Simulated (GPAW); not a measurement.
**Core-hole calculation of the O K edge in Bi2O3 (Pm)**

What does one-electron theory with a core hole give for the O K edge of Bi2O3 (Pm)?

Calculated with GPAW 26.7.0; X-ray absorption from dipole matrix elements to empty bands, plane-wave PAW LDA, without spin-orbit coupling.

## 1. The structure

Symmetry: Pm, No. 6, monoclinic system. The conventional cell has a = 4.218 Å, b = 3.666 Å, c = 5.579 Å, α = 90.00°, β = 95.86°, γ = 90.00°. Nearest to Bi lie 6 O at 2.18 to 2.76 Å. Nearest to Bi lie 5 O at 2.17 to 2.55 Å. O has 4 Bi at 2.18 to 2.76 Å nearest. Nearest to O lie 3 Bi at 2.30 to 2.34 Å. Nearest to O lie 4 Bi at 2.17 to 2.55 Å. Farther neighbours and most contacts between anions are not listed.

Structure file:

```xyz
5
Lattice="4.2183 0.0000 0.0000 0.0000 3.6664 0.0000 -0.5698 0.0000 5.5498" Properties=species:S:1:pos:R:3 pbc="T T T"
Bi    1.8065    0.0000    2.7188
Bi    0.1107    1.8332    0.1592
O     0.0338    0.0000    1.4458
O     0.8136    1.8332    3.7877
O     2.0070    1.8332    1.2066
```

## 2. Ground state of the crystal

A plain self-consistent run shows whether there is a gap, which decides the set-up of the core-hole run.

Input file scf.py:

```python
import numpy as np
from ase import Atoms
from ase.parallel import parprint, paropen
from gpaw import GPAW, PW, FermiDirac, Mixer, MixerDif, setup_paths
from gpaw.test import gen
setup_paths.insert(0, '.')
gen('O', name='nch1s', xcname='LDA', corehole=(1, 0, 0), write_xml=True)
from gpaw.mpi import world
world.barrier()

atoms = Atoms('Bi2O3',
    cell=[[4.21828367, 0, 0],
     [0, 3.66641132, 0],
     [-0.56983018, 0, 5.54980352]],
    scaled_positions=[[0.49444252, 0, 0.48989659],
     [0.03012798, 0.5, 0.02868684],
     [0.04321577, 0, 0.2605204],
     [0.2850666, 0.5, 0.68248486],
     [0.50514913, 0.5, 0.21741031]],
    pbc=True)
atoms.calc = calc = GPAW(legacy_gpaw=True, mode=PW(500), xc='LDA', setups={2: 'nch1s'},
    kpts={'size': (6, 7, 5), 'gamma': True}, occupations=FermiDirac(0.05),
    charge=0, mixer=Mixer(0.1, 5, 50), maxiter=150,
    convergence={'density': 0.0001}, txt='scf.txt')
energy = atoms.get_potential_energy() + calc.get_reference_energy()
ef = calc.get_fermi_level()
out = dict(energy=energy, fermi=ef, forces=atoms.get_forces().tolist())
parprint(f'all-electron energy {energy:.4f} eV, Fermi level {ef:.4f} eV')
ev = np.array([[calc.get_eigenvalues(k, s) for k in range(len(calc.get_ibz_k_points()))] for s in range(calc.get_number_of_spins())])
out['homo'], out['lumo'], out['counts'] = ev[ev < ef].max(), ev[ev > ef].min(), sorted(set((ev < ef).sum((0, 2)).tolist()))
out['filled'] = (ev[:, 0] < ef).sum(1).tolist()
import json
with paropen('out.json', 'w') as f:
    json.dump(out, f)
```

Command:

```
OMP_NUM_THREADS=1 mpirun -n 4 gpaw python scf.py
```

Numbers of over 12 decimals in the logs are rounded to 6 here.

What it wrote:

```text
Input parameters:
  convergence: {density: 0.0001}
  kpts: {gamma: True,
         size: (6, 7, 5)}
  maxiter: 150
  mixer: {backend: pulay,
          beta: 0.1,
          method: separate,
          nmaxold: 5,
          weight: 50}
  mode: {ecut: 500.0,
         name: pw}
  occupations: {fixmagmom: False,
                name: fermi-dirac,
                width: 0.05}
  setups: {2: nch1s}

Initialize ...

[... PAW data sets ...]

Reference energy: -1175160.419555  # eV

Spin-paired calculation

[... convergence settings ...]
Symmetries present (total): 2
  [... symmetry matrices ...]

210 k-points: 6 x 7 x 5 Monkhorst-Pack grid + [1/12,0.000000,0.000000]
64 k-points in the irreducible part of the Brillouin zone
       k-points in crystal coordinates                weights
   0:     0.00000000    0.00000000    0.00000000          1/210
   1:     0.00000000    0.00000000    0.20000000          2/210
   2:     0.00000000    0.00000000    0.40000000          2/210
   3:     0.00000000    0.14285714    0.00000000          2/210
   4:     0.00000000    0.14285714    0.20000000          4/210
   5:     0.00000000    0.14285714    0.40000000          4/210
   6:     0.00000000    0.28571429    0.00000000          2/210
   7:     0.00000000    0.28571429    0.20000000          4/210
   8:     0.00000000    0.28571429    0.40000000          4/210
   9:     0.00000000    0.42857143    0.00000000          2/210
          ...
  63:     0.50000000    0.42857143    0.40000000          4/210

Wave functions: Plane wave expansion
  Cutoff energy: 500.000 eV
  Number of coefficients (min, max): 2165, 2204
  Pulay-stress correction: 0.000000 eV/Ang^3 (de/decut=0.000000)
  Using FFTW library
  Wavefunction extrapolation:
    Improved wavefunction reuse through dual PAW basis

Occupation numbers: Fermi-Dirac:
  width: 0.0500  # eV

Eigensolver
   Davidson(niter=2)

Densities:
  Coarse grid: 24*20*30 grid
  Fine grid: 48*40*60 grid
  Total Charge: 0.000000

Density mixing:
  Method: separate
  Backend: pulay
  Linear mixing parameter: 0.1
  old densities: 5
  Width of damping distribution: 1.1
  Damping of long wavelength oscillations: 50

[... Hamiltonian set-up ...]
Number of atoms: 5
Number of atomic orbitals: 30
Number of bands in calculation: 30
Number of valence electrons: 48
Bands to converge: occupied

... initialized

Initializing position-dependent things.

Density initialized from atomic densities
Creating initial wave functions:
  30 bands from LCAO basis set

           O

            Bi
              O
       O Bi

Atomic positions and initial magnetic moments

Positions:
   0 Bi     1.806541    0.000000    2.718830    ( 0.0000,  0.0000,  0.0000)
   1 Bi     0.110742    1.833206    0.159206    ( 0.0000,  0.0000,  0.0000)
   2 O      0.033844    0.000000    1.445837    ( 0.0000,  0.0000,  0.0000)
   3 O      0.813591    1.833206    3.787657    ( 0.0000,  0.0000,  0.0000)
   4 O      2.006975    1.833206    1.206585    ( 0.0000,  0.0000,  0.0000)

Unit cell:
           periodic     x           y           z      points  spacing
  1. axis:    yes    4.218284    0.000000    0.000000    24     0.1748
  2. axis:    yes    0.000000    3.666411    0.000000    20     0.1833
  3. axis:    yes   -0.569830    0.000000    5.549804    30     0.1850

  Lengths:   4.218284   3.666411   5.578981
  Angles:   90.000000  95.862343  90.000000

Effective grid spacing dv^(1/3) = 0.1813

iter:   1   -38.717767
iter:   2   -35.517664   -1.13  -0.93
iter:   3   -33.251999   -1.04  -1.06
iter:   4   -33.222236   -2.29  -1.41
iter:   5   -33.080866   -2.39  -1.54
iter:   6   -33.073300   -2.92  -2.23
iter:   7   -33.073809c  -3.39  -2.45
iter:   8   -33.071705c  -3.69  -2.63
iter:   9   -33.070855c  -4.72  -2.73
iter:  10   -33.071097c  -4.42  -3.12
iter:  11   -33.070877c  -5.23  -3.15
iter:  12   -33.070875c  -6.25  -3.46
iter:  13   -33.070859c  -5.92  -3.50
iter:  14   -33.070860c  -6.55  -3.82
iter:  15   -33.070856c  -6.59  -3.92
iter:  16   -33.070855c  -7.36  -4.26c
iter:  17   -33.070855c  -7.85c -4.36c

Converged after 17 iterations.

Dipole moment: (-8.083362, -0.000000, -5.867230) |e|*Ang

Energy contributions relative to reference atoms: (reference = -1175160.419555)

Kinetic:        +54.291203
Potential:      -49.600223
External:        +0.000000
XC:             -34.508896
Entropy (-ST):   -0.000000
Local:           -3.252939
SIC:             +0.000000
--------------------------
Free energy:    -33.070855
Extrapolated:   -33.070855

Showing only first 2 kpts
 Kpt  Band  Eigenvalues  Occupancy
  0    22      3.87026    2.00000
  0    23      5.09241    2.00000
  0    24      7.37991    0.00000
  0    25      9.48432    0.00000

  1    22      3.85308    2.00000
  1    23      4.89320    2.00000
  1    24      7.29689    0.00000
  1    25      8.97125    0.00000

Fermi level: 6.29284

Gap: 1.708 eV
Transition (v -> c):
  (s=0, k=52, n=23, [0.50, 0.00, 0.00]) -> (s=0, k=2, n=24, [0.00, 0.00, 0.40])
Direct/indirect transitions are different
Direct gap: 2.186 eV
Transition at: (s=0, k=61, n=23, [0.50, 0.43, 0.00])

Forces in eV/Ang:
  0 Bi   -0.25415    0.00000   -0.18381
  1 Bi    0.24823    0.00000    0.20880
  2 O     0.15319    0.00000   -0.04718
  3 O     0.05231    0.00000    0.02572
  4 O    -0.19935    0.00000    0.00062
Scalar-relativistic atomic LDA calculation for O (Oxygen, Z=8)
Core hole in 1s state (1s occupation: 2.0)
300 radial gridpoints.
|------------------------------------------------|
|------------------------------------------------|
[... the atom generator's iteration count ...]

Energy contributions:
-------------------------
Kinetic:      +74.266897
XC:            -7.772280
Potential:   -141.018865
-------------------------
Total:        -74.524248

state      eigenvalue         ekin         rmax
-----------------------------------------------
1s^2.0 :   -18.772897    28.821965        0.130
2s^2.0 :    -0.872866     3.204810        0.874
2p^4.0 :    -0.337925     2.553337        0.813
-----------------------------------------------
(units: Bohr and Hartree)

Generating PAW setup
Kinetic energy of the core from tauc = 57.689706
Cutoffs:
rc(s)=1.300
rc(p)=1.130
rc(d)=1.170
rc(vbar)=1.300
rc(comp)=1.260
rc(nct)=1.300

Kinetic energy of the core states: 57.643930
Charge: 0.0
Core electrons: 2.0
Valence electrons: 6.0
Pseudo-core charge: 0.000776
Shape function alpha=6.299
Pseudo-electron charge 5.666261
state    eigenvalue         norm
--------------------------------
2s(2) :    -0.872866     1.079797
*s    :     0.127134
2p(4) :    -0.337925     0.876472
*p    :     0.662075
*d    :     0.000000
--------------------------------

Diagonalizing with gridspacing h=0.050

state   all-electron     PAW
-------------------------------
2s:      -0.872866    -0.873954
2p:      -0.337925    -0.341740
*d:                    0.050276
*f:                    0.077289
-------------------------------
all-electron energy -1175193.4904 eV, Fermi level 6.2928 eV
```

It took 20 s on 4 MPI ranks of Arm Neoverse V2, shared host; peak memory 0.21 GiB; 81 s of CPU time.

The mesh shows a gap of 1.71 eV, so the hole is first treated in a charged cell, without the excited electron.

## 3. Spectrum without a core hole, O atom 3

Without a hole the spectrum is the empty density of states of the right symmetry on the absorber, weighted by matrix elements. It needs only the small cell and serves as the baseline. The data set with a hole of occupation 0 only carries the core orbital.

The absorber has 1 Bi at 2.18 Å, 2 Bi at 2.24 Å and 1 Bi at 2.76 Å (distorted tetrahedral, site symmetry m).

Input file xas.py:

```python
import numpy as np
from ase import Atoms
from ase.parallel import parprint, paropen
from gpaw import GPAW, PW, FermiDirac, Mixer, MixerDif, setup_paths
from gpaw.test import gen
setup_paths.insert(0, '.')
gen('O', name='nch1s', xcname='LDA', corehole=(1, 0, 0), write_xml=True)
from gpaw.mpi import world
world.barrier()

atoms = Atoms('Bi2O3',
    cell=[[4.21828367, 0, 0],
     [0, 3.66641132, 0],
     [-0.56983018, 0, 5.54980352]],
    scaled_positions=[[0.49444252, 0, 0.48989659],
     [0.03012798, 0.5, 0.02868684],
     [0.04321577, 0, 0.2605204],
     [0.2850666, 0.5, 0.68248486],
     [0.50514913, 0.5, 0.21741031]],
    pbc=True)
atoms.calc = calc = GPAW(legacy_gpaw=True, mode=PW(500), xc='LDA', setups={2: 'nch1s'},
    kpts={'size': (6, 7, 5), 'gamma': True}, occupations=FermiDirac(0.02),
    charge=0, mixer=Mixer(0.1, 5, 50), maxiter=150,
    convergence={'density': 0.0001}, txt='scf.txt')
energy = atoms.get_potential_energy() + calc.get_reference_energy()
ef = calc.get_fermi_level()
out = dict(energy=energy, fermi=ef, forces=atoms.get_forces().tolist())
parprint(f'all-electron energy {energy:.4f} eV, Fermi level {ef:.4f} eV')
ev = np.array([[calc.get_eigenvalues(k, s) for k in range(len(calc.get_ibz_k_points()))] for s in range(calc.get_number_of_spins())])
out['homo'], out['lumo'], out['counts'] = ev[ev < ef].max(), ev[ev > ef].min(), sorted(set((ev < ef).sum((0, 2)).tolist()))
out['filled'] = (ev[:, 0] < ef).sum(1).tolist()

from ase.units import Ha
from gpaw.xas import dipole_matrix_elements
nb = int(calc.get_number_of_electrons() / 2) + 54
top, nb = nb, nb + 8 + nb // 12
nscf = calc.fixed_density(kpts={'size': (5, 6, 4), 'gamma': True}, nbands=nb,
    convergence={'bands': top, 'eigenstates': 1e-5}, maxiter=60, txt='nscf.txt')
cell = atoms.cell.array
ops = [cell.T @ U.T @ np.linalg.inv(cell.T) for U in nscf.wfs.kd.symmetry.op_scc]
filled = [24]  # bands filled in the ground state, by spin
E = np.arange(-25, 34, 0.1)
fwhm = np.interp(E, [4, 25], [0.9, 3.5])
Y, X, zero, highest = 0, 0, 1e9, 1e9
for spin in range(nscf.get_number_of_spins()):
    wfs = nscf.wfs
    A = dipole_matrix_elements(wfs.setups[2])
    eps = np.zeros((wfs.kd.nibzkpts, nb))
    d = np.zeros((3, A.shape[1], wfs.kd.nibzkpts, nb), complex)
    for kpt in wfs.kpt_u:
        if kpt.s == spin and 2 in kpt.P_ani:
            eps[kpt.k] = kpt.eps_n * Ha
            d[:, :, kpt.k] = (kpt.weight * wfs.nspins / 2) ** 0.5 * np.inner(A, kpt.P_ani[2])
    world.sum(eps)
    world.sum(d)
    T = np.einsum('amkn,bmkn->abkn', d, d.conj()).real
    T = sum(np.einsum('ai,ijkn,bj->abkn', R, T, R) for R in ops) / len(ops)
    empty = np.ones_like(eps, bool) & (np.arange(nb) >= filled[spin])
    zero, highest = min(zero, eps[empty].min()), min(highest, eps[:, top - 1].min())
    lines = [(eps, T, empty)] if spin == 0 else lines + [(eps, T, empty)]
for eps, T, empty in lines:
    f = np.einsum('aakn->akn', T).reshape(3, -1)
    x = eps.ravel() - zero
    w = np.interp(x, E, fwhm) / 2.35482
    g = np.exp(-0.5 * ((E[:, None] - x) / w) ** 2) / (w * (2 * np.pi) ** 0.5)
    Y = Y + (f * empty.ravel()) @ g.T
    X = X + (f * ~empty.ravel()) @ g.T
out.update(E=E.round(2).tolist(), xas=Y.tolist(), xes=X.tolist(), zero=zero, valid=highest - zero, nk=len(eps), nb=nb)
for i in range(0, len(E), 10):
    parprint(f'{E[i]:7.2f}', *(f'{v:10.3e}' for v in Y[:, i]))
import json
with paropen('out.json', 'w') as f:
    json.dump(out, f)
```

Command:

```
OMP_NUM_THREADS=1 mpirun -n 4 gpaw python xas.py
```

What it wrote:

```text
Input parameters:
  convergence: {density: 0.0001}
  kpts: {gamma: True,
         size: (6, 7, 5)}
  maxiter: 150
  mixer: {backend: pulay,
          beta: 0.1,
          method: separate,
          nmaxold: 5,
          weight: 50}
  mode: {ecut: 500.0,
         name: pw}
  occupations: {fixmagmom: False,
                name: fermi-dirac,
                width: 0.02}
  setups: {2: nch1s}

Initialize ...

[...]
*p    :     0.662075
*d    :     0.000000
--------------------------------

Diagonalizing with gridspacing h=0.050

state   all-electron     PAW
-------------------------------
2s:      -0.872866    -0.873954
2p:      -0.337925    -0.341740
*d:                    0.050276
*f:                    0.077289
-------------------------------
all-electron energy -1175193.4904 eV, Fermi level 5.8342 eV
[...]
32.00  6.276e-05  8.858e-05  6.288e-05
  33.00  6.320e-05  8.768e-05  6.089e-05
[key lines of the parts left out:]
Converged after 17 iterations.
Dipole moment: (-8.083362, -0.000000, -5.867230) |e|*Ang
Free energy:    -33.070855
Fermi level: 5.83424
```

It took 43 s on 4 MPI ranks; peak memory 0.31 GiB; 2.9 min of CPU time.

The O K spectrum, O atom 3, no core hole (energy from the lowest empty level; intensity scaled to a mean of 1 over the first 20 eV; polarised curves are means over the symmetry-equivalent atoms):

```tsv
E (eV)	isotropic	ε ∥ x	ε ∥ y	ε ∥ z
-2.0	0.00	0.00	0.00	0.00
-1.4	0.00	0.00	0.00	0.00
-0.8	0.01	0.01	0.00	0.02
-0.2	0.31	0.18	0.14	0.60
0.4	1.45	0.84	1.13	2.39
1.0	1.64	1.26	1.49	2.17
1.6	1.33	1.42	1.33	1.23
2.2	1.65	1.36	1.78	1.81
2.8	1.98	1.76	1.73	2.46
3.4	2.63	2.52	2.49	2.87
4.0	2.46	2.48	2.09	2.81
4.6	1.58	1.31	2.23	1.19
5.2	1.13	0.56	2.49	0.34
5.8	0.53	0.37	1.08	0.13
6.4	0.34	0.44	0.32	0.26
7.0	0.37	0.34	0.34	0.42
7.6	0.45	0.29	0.57	0.47
8.2	0.66	0.53	0.81	0.63
8.8	0.89	0.88	0.85	0.95
9.4	0.91	0.98	0.68	1.09
10.0	0.82	0.92	0.55	0.99
10.6	0.83	1.01	0.59	0.91
11.2	0.91	1.16	0.67	0.90
11.8	0.96	1.28	0.71	0.89
12.4	0.97	1.33	0.75	0.84
13.0	0.95	1.26	0.79	0.79
13.6	0.91	1.14	0.81	0.78
14.2	0.88	1.03	0.80	0.81
14.8	0.85	0.95	0.78	0.81
15.4	0.81	0.87	0.80	0.76
16.0	0.74	0.77	0.81	0.66
16.6	0.66	0.66	0.78	0.55
17.2	0.59	0.58	0.72	0.47
17.8	0.55	0.55	0.66	0.43
18.4	0.54	0.54	0.64	0.43
19.0	0.55	0.54	0.65	0.47
19.6	0.59	0.56	0.68	0.53
20.2	0.64	0.60	0.71	0.60
20.8	0.69	0.64	0.74	0.68
21.4	0.73	0.68	0.76	0.77
22.0	0.78	0.72	0.76	0.86
22.6	0.80	0.75	0.72	0.93
23.2	0.81	0.77	0.67	0.99
23.8	0.79	0.76	0.62	1.00
24.4	0.77	0.73	0.58	1.00
25.0	0.74	0.69	0.57	0.97
25.6	0.73	0.66	0.59	0.94
26.2	0.72	0.63	0.63	0.91
26.8	0.73	0.62	0.69	0.87
27.4	0.74	0.62	0.75	0.84
28.0	0.74	0.62	0.81	0.80
28.6	0.75	0.62	0.86	0.78
29.2	0.76	0.63	0.90	0.76
29.8	0.77	0.64	0.93	0.74
30.4	0.78	0.66	0.95	0.73
31.0	0.79	0.67	0.97	0.72
31.6	0.79	0.69	0.97	0.70
```

Main maxima below 24 eV (height): 0.7 eV (1.78), 3.6 eV (2.72), 9.1 eV (0.93), 12.3 eV (0.97) and 23.1 eV (0.81). A K edge sees empty p states on the absorber.

The same matrix elements for filled bands give the O K emission of O atom 3 (ground-state approximation; energy from the lowest empty level, largest value 1):

```tsv
E (eV)	emission
-24.00	0.01
-23.25	0.00
-22.50	0.00
-21.75	0.00
-21.00	0.00
-20.25	0.00
-19.50	0.00
-18.75	0.00
-18.00	0.00
-17.25	0.00
-16.50	0.00
-15.75	0.00
-15.00	0.00
-14.25	0.00
-13.50	0.00
-12.75	0.01
-12.00	0.11
-11.25	0.09
-10.50	0.04
-9.75	0.02
-9.00	0.00
-8.25	0.00
-7.50	0.16
-6.75	0.76
-6.00	0.96
-5.25	0.88
-4.50	0.86
-3.75	0.96
-3.00	0.85
-2.25	0.45
-1.50	0.11
-0.75	0.00
0.00	0.00
0.75	0.00
1.50	0.00
2.25	0.00
3.00	0.00
```

Emission maxima: -11.8 eV (0.12), -6.0 eV (0.96) and -3.4 eV (1.00).

(Continued in part 2 of 4.)

[Banner, clock and machine lines of the logs are left out without a mark of their own.]

[Logs are printed without paths, hosts, clocks, repeated set-up lines and the standing remarks that a program may print on its own settings, such as how far it seeks lower states.]

[Hosts, paths, dates, database ids (printed as entryN), source tags and the programs' standing remarks are cut or masked in the printed files.]

[Lists of maxima count a maximum above −3 eV only where it reaches 4 % of the highest in the window and stands out from its surroundings by 2 % of it (1.5 % where it reaches 55 %); shoulders and weaker maxima are passed over, and of the rest the first, up to two pre-edge ones and the few strongest are named.]
